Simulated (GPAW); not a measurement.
# Monolayer TaSeS: surface electronic structure, part 2 of 8

Aim: the bands that angle-resolved photoemission would see on monolayer TaSeS, and the vacuum level. Spin–orbit coupling is left out of the bands unless a step names it.

GPAW 26.7.0; DFT, PBEsol, PAW datasets of GPAW, plane waves, scalar-relativistic.

So far: Set-up; The crystal that the slab is cut from.

**3. Relaxation**

System of this step: TaSeS. The cell holds 3 atoms: 1 S, 1 Ta and 1 Se. Cell: a = 3.433 Å, b = 3.433 Å, c = 18.210 Å, α = 90.0°, β = 90.0°, γ = 120.0°. It derives from TaSeS. How the cell was made: sheets cut from a layered crystal; 1 sheet. Regions: L1, 1 atom (1 S); L2, 1 atom (1 Ta); L3, 1 atom (1 Se). Vacuum lies along c.

Levels and vacuum steps follow bond lengths, so the atoms are relaxed first. A dipole correction cancels the field between unlike faces.

File run.py:

```python
import json
import numpy as np
from ase import Atoms
from ase.parallel import paropen
from gpaw import GPAW, PW, FermiDirac, Mixer, MixerDif, setup_paths
from ase.constraints import FixAtoms
from ase.optimize import BFGS

setup_paths.insert(0, '.')
atoms = Atoms(['S', 'Ta', 'Se'],
              cell=[[3.433328, 0.0, 0.0], [-1.716664, 2.973349, 0.0], [0.0, 0.0, 18.210132]],
              scaled_positions=[[0.333333, 0.666667, 0.588141], [0.0, 0.0, 0.505586], [0.666667, 0.333333, 0.411859]],
              pbc=(True, True, False),
              magmoms=[0.0, -0.6, 0.0])
params = dict(mode=PW(420),
              xc='PBEsol',
              kpts={'size': (12, 12, 1), 'gamma': True},
              occupations=FermiDirac(0.05),
              nbands=-8,
              maxiter=200,
              txt='gs.txt',
              mixer=MixerDif(0.05, 8, 80),
              poissonsolver={'dipolelayer': 'xy'})
atoms.calc = calc = GPAW(**params)
opt = BFGS(atoms, trajectory='relax.traj', logfile='relax.log')
done = opt.run(fmax=0.03, steps=45)
atoms.get_potential_energy()
ef = calc.get_fermi_level()
nk, ns = len(calc.get_ibz_k_points()), calc.get_number_of_spins()
out = dict(free=atoms.get_potential_energy(force_consistent=True), ef=ef, nel=calc.get_number_of_electrons(), cell=atoms.cell[:], frac=atoms.get_scaled_positions(wrap=False),
           eig=[[calc.get_eigenvalues(k, s) for k in range(nk)] for s in range(ns)], forces=atoms.get_forces(apply_constraint=False), moments=atoms.get_magnetic_moments(), done=bool(done))
out['v'] = calc.get_electrostatic_potential().mean(axis=(0, 1))
with paropen('out.json', 'w') as f:
    json.dump(out, f, default=lambda a: a.tolist())
```

Command:

```bash
$ gpaw-setup -f PBEsol S > setup.log
$ gpaw-setup -f PBEsol Ta > setup.log
$ gpaw-setup -f PBEsol Se > setup.log
$ OMP_NUM_THREADS=1 mpirun -n 4 gpaw python run.py > run.log
```

Numbers of over 12 decimals in the logs are rounded to 6 here.

What it wrote:

```text
__  _  _
 | _ |_)|_||  |
 |__||  | ||/\| - 26.7.0

units:  Angstrom and eV
cores:  4
OpenMP: True

Versions:

Paths:

Git-hashes:

OMP_NUM_THREADS: 1

Environment variables:
  GPAW_CPUPY:          False
  GPAW_DEBUG:          False
  GPAW_MPI_BACKEND:    cgpaw
  GPAW_MPI_OPTIONS:    None
  GPAW_NO_C_EXTENSION: False
  GPAW_NO_GPU_MPI:     False
  GPAW_TRACE:          False
  GPAW_USE_GPUS:       False

Input parameters:
  mode=PW(ecut=420.0),
  kpts=MonkhorstPack(size=(12, 12, 1), gamma=True),
  maxiter=200,
  mixer=Pulay(name='pulay', nmaxold=8, beta=0.05, weight=80, sigma=0.015, g_ss=None),
  nbands=-8,
  occupations=Occupations(name='fermi-dirac', width=0.05, fixmagmom=False),
  poissonsolver=PoissonSolver(dipolelayer='xy'),
  xc=XC(name='PBEsol')

Diagonalizing LCAO Hamiltonian
Converting LCAO to pw mode

         S

       Ta

            Se

Atoms  # Å, Bohr magnetons
|   | symbol |         x |        y |         z |    initial magnetic moments |
|---|--------|-----------|----------|-----------|-----------------------------|
| 0 |      S | -0.000002 | 1.982234 | 10.710125 | ( 0.0000,  0.0000,  0.0000) |
| 1 |     Ta |  0.000000 | 0.000000 |  9.206788 | ( 0.0000,  0.0000, -0.6000) |
| 2 |     Se |  1.716666 | 0.991115 |  7.500007 | ( 0.0000,  0.0000,  0.0000) |

Unit cell  # Å
| periodic |         x |        y |         z |   lengths |     angles |
|----------|-----------|----------|-----------|-----------|------------|
|      yes |  3.433328 | 0.000000 |  0.000000 |  3.433328 |  90.000000 |
|      yes | -1.716664 | 2.973349 |  0.000000 |  3.433328 |  90.000000 |
|       no |  0.000000 | 0.000000 | 18.210132 | 18.210132 | 120.000002 |

Number of symmetries: 1
Symmetry operations  # r_c * U_cc + t_c -> r_c
|   | kind |            matrix            |
|---|------|------------------------------|
| 0 |  E   |  1, 0, 0,  0, 1, 0,  0, 0, 1 |

BZ-sampling:
  Number of BZ points: 144
  Number of IBZ points: 74

  Monkhorst-Pack size: [12, 12, 1]
  Monkhorst-Pack shift: [0.041667, 0.041667, 0.0]

K-points  # in reciprocal-cell coordinates
|     |                                coordinates |     weight |
|-----|--------------------------------------------|------------|
|   0 | ( -0.00000000,  -0.00000000,   0.00000000) | 0.00694444 |
|   1 | ( -0.00000000,   0.08333333,   0.00000000) | 0.01388889 |
|   2 | ( -0.00000000,   0.16666667,   0.00000000) | 0.01388889 |
|   3 | ( -0.00000000,   0.25000000,   0.00000000) | 0.01388889 |
|   4 | ( -0.00000000,   0.33333333,   0.00000000) | 0.01388889 |
|   5 | ( -0.00000000,   0.41666667,   0.00000000) | 0.01388889 |
|   6 | ( -0.00000000,   0.50000000,   0.00000000) | 0.00694444 |
|   7 | (  0.08333333,  -0.41666667,   0.00000000) | 0.01388889 |
|   8 | (  0.08333333,  -0.33333333,   0.00000000) | 0.01388889 |
|   9 | (  0.08333333,  -0.25000000,   0.00000000) | 0.01388889 |
| ... |                                            |            |
|  73 | (  0.50000000,   0.50000000,   0.00000000) | 0.00694444 |

Plane wave coefficients: 3660
Cutoff: 420.0 eV

Spin-components: 2 (collinear spins)
Bands:           21
Projectors:      16
Spin-degeneracy: 1
Datatype:        complex128

  Storage: CPU
  Wave functions: 178_473_792 bytes (44_618_448 per core)
  Projectors: 118_982_528 bytes (29_745_632 per core)

Parallelization:
  kpt:    4
  domain: 1
  band:   1

Density:
  Valence electrons: 25.0
  Components: 2
  Grid points: [18 18 90]
  Charge: 0.0  # |e|

Potential:
  Grid points: [18 18 90]

species:
  S:
    name:    Sulfur
    Z:       16.0
    valence: 6
    core:    10
    charge:  0.0  # [|e|]
    compensation charges:
      type: gauss
      rc: 0.24  # [Å]
      lmax: 2
    cutoffs:
      filter: 1.77  # [Å]
      core: 1.66  # [Å]
    projectors
    | kind |    occ | energy [eV] | rcut [Å] |
    |------|--------|-------------|----------|
    |   3s |  2.000 |     -17.192 |    0.974 |
    |   3p |  4.000 |      -6.978 |    0.979 |
    |    s |        |      10.020 |    0.974 |
    |    p |        |      20.234 |    0.979 |
    |    d |        |       0.000 |    0.900 |

    Using partial waves for S as LCAO basis

  Ta:
    name:    Tantalum
    Z:       73.0
    valence: 13
    core:    60
    charge:  0.0  # [|e|]
    compensation charges:
      type: gauss
      rc: 0.42  # [Å]
      lmax: 2
    cutoffs:
      filter: 2.36  # [Å]
      core: 3.45  # [Å]
    projectors
    | kind |    occ | energy [eV] | rcut [Å] |
    |------|--------|-------------|----------|
    |   5s |  2.000 |     -72.818 |    1.365 |
    |   6s |  2.000 |      -5.457 |    1.365 |
    |   5p |  6.000 |     -39.444 |    1.349 |
    |   6p |  0.000 |      -1.369 |    1.349 |
    |   5d |  3.000 |      -3.632 |    1.307 |
    |    d |        |      23.579 |    1.307 |

    Using partial waves for Ta as LCAO basis

  Se:
    name:    Selenium
    Z:       34.0
    valence: 6
    core:    28
    charge:  0.0  # [|e|]
    compensation charges:
      type: gauss
      rc: 0.27  # [Å]
      lmax: 2
    cutoffs:
      filter: 1.77  # [Å]
      core: 2.67  # [Å]
    projectors
    | kind |    occ | energy [eV] | rcut [Å] |
    |------|--------|-------------|----------|
    |   4s |  2.000 |     -17.281 |    0.847 |
    |   4p |  4.000 |      -6.511 |    1.005 |
    |    s |        |       9.930 |    0.847 |
    |    p |        |      20.700 |    1.005 |
    |    d |        |       0.000 |    0.847 |

    Using partial waves for Se as LCAO basis

Reference energy: -500944.671244  # eV

eigensolver:
  PPCG
  Converge bands: occupied
  niter=2

density mixing:
  Pulay-Mixer
  Linear mixing parameters: 0.05
  Old densities: 8
  Fourier metric: weight=80, sigma=0.015

occupation numbers:
  Fermi-Dirac:
    width: 0.0500  # eV

<gpaw.new.pw.poisson.DipoleLayerPWPoissonSolver object at 0x5500914452b0>
xc functional:
  name: PBEsol with 2 nearest neighbor stencil

Initialization done in: 2.180 s

convergence criteria:
- Maximum [total energy] change in last 3 cyles: 0.0005 eV / valence electron
- Maximum integral of absolute [dens]ity change: 0.0001 electrons / valence electron
- Maximum integral of absolute [eigenst]ate change: 4e-08 eV^2 / valence electron
maximum number of iterations: 200

SCF iterations
|iter     |     time |      energy | eigst |  dens |  magmom |
|---------|----------|-------------|-------|-------|---------|
|iter:   1|       0s |  -21.922012 | +0.11 |       |  -0.5989|
|iter:   2|       5s |  -21.849677 | -1.38 | -1.06 |  -0.5782|
|iter:   3|      11s |  -21.581828 | -1.67 | -1.10 |  -0.4761|
[...]
No difference between direct/indirect transitions
vacuum-level: 4.232  # V
Workfunctions: 5.078, 4.681 eV (top, bottom)

Forces  # eV/Ang
|        x |        y |        z |
|----------|----------|----------|
|  0.00001 | -0.00000 | -0.40433 |  # S    0
| -0.00000 |  0.00000 | -0.00132 |  # Ta   1
| -0.00001 |  0.00000 |  0.40723 |  # Se   2

Force computation time: 0.269  # s

         S

       Ta
            Se

Atoms  # Å, Bohr magnetons
|   | symbol |         x |        y |         z |    initial magnetic moments |
|---|--------|-----------|----------|-----------|-----------------------------|
| 0 |      S | -0.000001 | 1.982233 | 10.672530 | ( 0.0000,  0.0000,  0.0000) |
| 1 |     Ta | -0.000000 | 0.000000 |  9.206647 | ( 0.0000,  0.0000, -0.0001) |
| 2 |     Se |  1.716665 | 0.991115 |  7.537876 | ( 0.0000,  0.0000,  0.0000) |

Unit cell  # Å
| periodic |         x |        y |         z |   lengths |     angles |
|----------|-----------|----------|-----------|-----------|------------|
|      yes |  3.433328 | 0.000000 |  0.000000 |  3.433328 |  90.000000 |
|      yes | -1.716664 | 2.973349 |  0.000000 |  3.433328 |  90.000000 |
|       no |  0.000000 | 0.000000 | 18.210132 | 18.210132 | 120.000002 |

Initialization done in: 0.898 s

convergence criteria:
- Maximum [total energy] change in last 3 cyles: 0.0005 eV / valence electron
- Maximum integral of absolute [dens]ity change: 0.0001 electrons / valence electron
- Maximum integral of absolute [eigenst]ate change: 4e-08 eV^2 / valence electron
maximum number of iterations: 200

SCF iterations
|iter     |     time |      energy | eigst |  dens |  magmom |
|---------|----------|-------------|-------|-------|---------|
|iter:   1|     152s |  -21.613350 | -2.04 |       |  -0.0001|
|iter:   2|     158s |  -21.592560 | -3.74 | -1.90 |  -0.0001|
|iter:   3|     163s |  -21.563771 | -2.91 | -2.02 |  -0.0001|
|iter:   4|     169s |  -21.554151 | -3.52 | -2.26 |  -0.0001|
|iter:   5|     174s |  -21.545993 | -3.42 | -2.44 |  -0.0000|
[...]
|iter:  10|     201s |  -21.543291c| -6.79 | -3.88 |  -0.0000|
|iter:  11|     207s |  -21.543291c| -7.37 | -3.96 |  -0.0000|
|iter:  12|     209s |  -21.543291c| -7.77c| -4.55c|  -0.0000|

Converged in 12 steps
SCF loop duration: 61.780 s (5.148 s/step)
Energy contributions relative to reference atoms: (reference = -500944.671244)

Energy contributions:
  Kinetic:          18.762825
  Coulomb:         -20.691891
  Zero:             -0.269046
  External:          0.000000
  Xc:              -19.338351
  Entropy:          -0.013655
  Spinorbit:         0.000000
  ----------------------------
  Free energy:     -21.550119
  Extrapolated:    -21.543291

dipole moment: (19.029013, -10.986424, -0.021083)  # |e|*Ang

Total magnetic moment: (0.000000, 0.000000, -0.000012)

Local magnetic moments
|        x |        y |         z |
|----------|----------|-----------|
| 0.000000 | 0.000000 |  0.000001 |  # S    0
| 0.000000 | 0.000000 | -0.000010 |  # Ta   1
| 0.000000 | 0.000000 |  0.000001 |  # Se   2

Fermi level: -0.634
Eigenvalues  # (at kpt = [-0.000, -0.000, 0.000])
| band index |      eig [eV] | occ [0-1] |      eig [eV] | occ [0-1] |
|------------|---------------|-----------|---------------|-----------|
[...]
|        ... |               |           |               |           |
[...]
No gap
No difference between direct/indirect transitions
vacuum-level: 4.230  # V
Workfunctions: 5.050, 4.679 eV (top, bottom)

Forces  # eV/Ang
|        x |        y |        z |
|----------|----------|----------|
|  0.00001 | -0.00000 |  0.02907 |  # S    0
|  0.00000 |  0.00000 |  0.01078 |  # Ta   1
| -0.00001 |  0.00000 | -0.04453 |  # Se   2

Force computation time: 0.259  # s

         S

       Ta
            Se

Atoms  # Å, Bohr magnetons
|   | symbol |         x |        y |         z |    initial magnetic moments |
|---|--------|-----------|----------|-----------|-----------------------------|
| 0 |      S | -0.000001 | 1.982233 | 10.674963 | ( 0.0000,  0.0000,  0.0000) |
| 1 |     Ta | -0.000000 | 0.000000 |  9.206795 | ( 0.0000,  0.0000, -0.0000) |
| 2 |     Se |  1.716665 | 0.991115 |  7.535226 | ( 0.0000,  0.0000,  0.0000) |

Unit cell  # Å
| periodic |         x |        y |         z |   lengths |     angles |
|----------|-----------|----------|-----------|-----------|------------|
|      yes |  3.433328 | 0.000000 |  0.000000 |  3.433328 |  90.000000 |
|      yes | -1.716664 | 2.973349 |  0.000000 |  3.433328 |  90.000000 |
|       no |  0.000000 | 0.000000 | 18.210132 | 18.210132 | 120.000002 |

Initialization done in: 0.899 s

convergence criteria:
- Maximum [total energy] change in last 3 cyles: 0.0005 eV / valence electron
- Maximum integral of absolute [dens]ity change: 0.0001 electrons / valence electron
- Maximum integral of absolute [eigenst]ate change: 4e-08 eV^2 / valence electron
maximum number of iterations: 200

SCF iterations
|iter     |     time |      energy | eigst |  dens |  magmom |
|---------|----------|-------------|-------|-------|---------|
|iter:   1|     215s |  -21.543847c| -4.23 |       |  -0.0000|
|iter:   2|     221s |  -21.543710c| -6.01 | -2.99 |  -0.0000|
|iter:   3|     226s |  -21.543490c| -5.02 | -3.11 |  -0.0000|
|iter:   4|     232s |  -21.543434c| -5.77 | -3.35 |  -0.0000|
|iter:   5|     237s |  -21.543383c| -5.58 | -3.59 |  -0.0000|
|iter:   6|     242s |  -21.543379c| -6.67 | -3.69 |  -0.0000|
|iter:   7|     248s |  -21.543366c| -6.42 | -3.76 |  -0.0000|
|iter:   8|     253s |  -21.543367c| -7.23 | -4.26c|  -0.0000|
|iter:   9|     259s |  -21.543367c| -7.42c| -4.20c|  -0.0000|

Converged in 9 steps
SCF loop duration: 48.199 s (5.355 s/step)
Energy contributions relative to reference atoms: (reference = -500944.671244)

Energy contributions:
  Kinetic:          18.384350
  Coulomb:         -20.371636
  Zero:             -0.268705
  External:          0.000000
  Xc:              -19.280534
  Entropy:          -0.013682
  Spinorbit:         0.000000
  ----------------------------
  Free energy:     -21.550208
  Extrapolated:    -21.543367

dipole moment: (19.029352, -10.986563, -0.020938)  # |e|*Ang

Total magnetic moment: (0.000000, 0.000000, -0.000002)

Local magnetic moments
|        x |        y |         z |
|----------|----------|-----------|
| 0.000000 | 0.000000 |  0.000000 |  # S    0
| 0.000000 | 0.000000 | -0.000002 |  # Ta   1
| 0.000000 | 0.000000 |  0.000000 |  # Se   2

Fermi level: -0.634
Eigenvalues  # (at kpt = [-0.000, -0.000, 0.000])
| band index |      eig [eV] | occ [0-1] |      eig [eV] | occ [0-1] |
|------------|---------------|-----------|---------------|-----------|
[...]
|        ... |               |           |               |           |
[...]
|         13 |        -0.581 |     0.256 |        -0.581 |     0.256 |
|         14 |        -0.278 |     0.001 |        -0.278 |     0.001 |
|         15 |         3.359 |     0.000 |         3.359 |     0.000 |
|         16 |         3.383 |     0.000 |         3.383 |     0.000 |
|         17 |         3.383 |     0.000 |         3.383 |     0.000 |
|         18 |         4.075 |     0.000 |         4.075 |     0.000 |
|         19 |         4.301 |     0.000 |         4.301 |     0.000 |
|         20 |         4.686 |     0.000 |         4.686 |     0.000 |

No gap
No difference between direct/indirect transitions
vacuum-level: 4.230  # V
Workfunctions: 5.051, 4.678 eV (top, bottom)

Forces  # eV/Ang
|        x |        y |        z |
|----------|----------|----------|
|  0.00001 | -0.00000 | -0.00087 |  # S    0
|  0.00000 |  0.00000 |  0.00372 |  # Ta   1
| -0.00001 |  0.00000 | -0.00321 |  # Se   2

Force computation time: 0.254  # s

timing:  # [seconds]
  Total:  266.833  # ━━━━━━━━━━━━━━━━━━━━━━━━━━━━━━━━━━━━━━━━━━━━━━━━━━━━━━━━
  Init:     1.765  # ╸
  SCF:    260.492  # ━━━━━━━━━━━━━━━━━━━━━━━━━━━━━━━━━━━━━━━━━━━━━━━━━━━━━━╸
  Forces:   1.051  #
  Move:     2.698  # ╸

Max RSS: 291.047  # MiB
```

It took 4.5 min on 4 MPI ranks of Arm Neoverse V1, shared host; 18 min of CPU time.

The steps of the relaxation:

```
step  energy less that of the first step (eV)  largest force (eV/Å)
   1                                   0.0000                0.5027
   2                                  -0.0065                0.4072
   3                                  -0.0178                0.0445
   4                                  -0.0179                0.0037
```

The atoms that moved most (Å):

```
atom     dx     dy      dz  length
 Se3  0.000  0.000   0.035   0.035
  S1  0.000  0.000  -0.035   0.035
```

The relaxed structure:

```xyz
3
Lattice="3.4333 0.0000 0.0000 -1.7167 2.9733 0.0000 0.0000 0.0000 18.2101" Properties=species:S:1:pos:R:3
S     0.0000    1.9822   10.6750
Ta    0.0000    0.0000    9.2068
Se    1.7167    0.9911    7.5352
```

This step gave:

* free energy: -21.55 eV
* Fermi energy: -0.6342 eV
* work function, upper face: 5.051 eV
* work function, lower face: 4.678 eV

The relaxation ends 6.0 meV an atom lower, with a reported largest force of 0.0037 eV/Å.

(Continued in part 3 of 8.)

[Logs are printed without paths, hosts, clocks, repeated set-up lines and the standing remarks that a program may print on its own settings, such as how far it seeks lower states.]

[Hosts, paths, dates, database ids (printed as entryN), source tags and the programs' standing remarks are cut or masked in the printed files.]

[Maps of the electrostatic potential energy from the unnamed code leave out the sawtooth potential of an applied field or a dipole correction, so their vacuum need not be flat; work functions include it.]
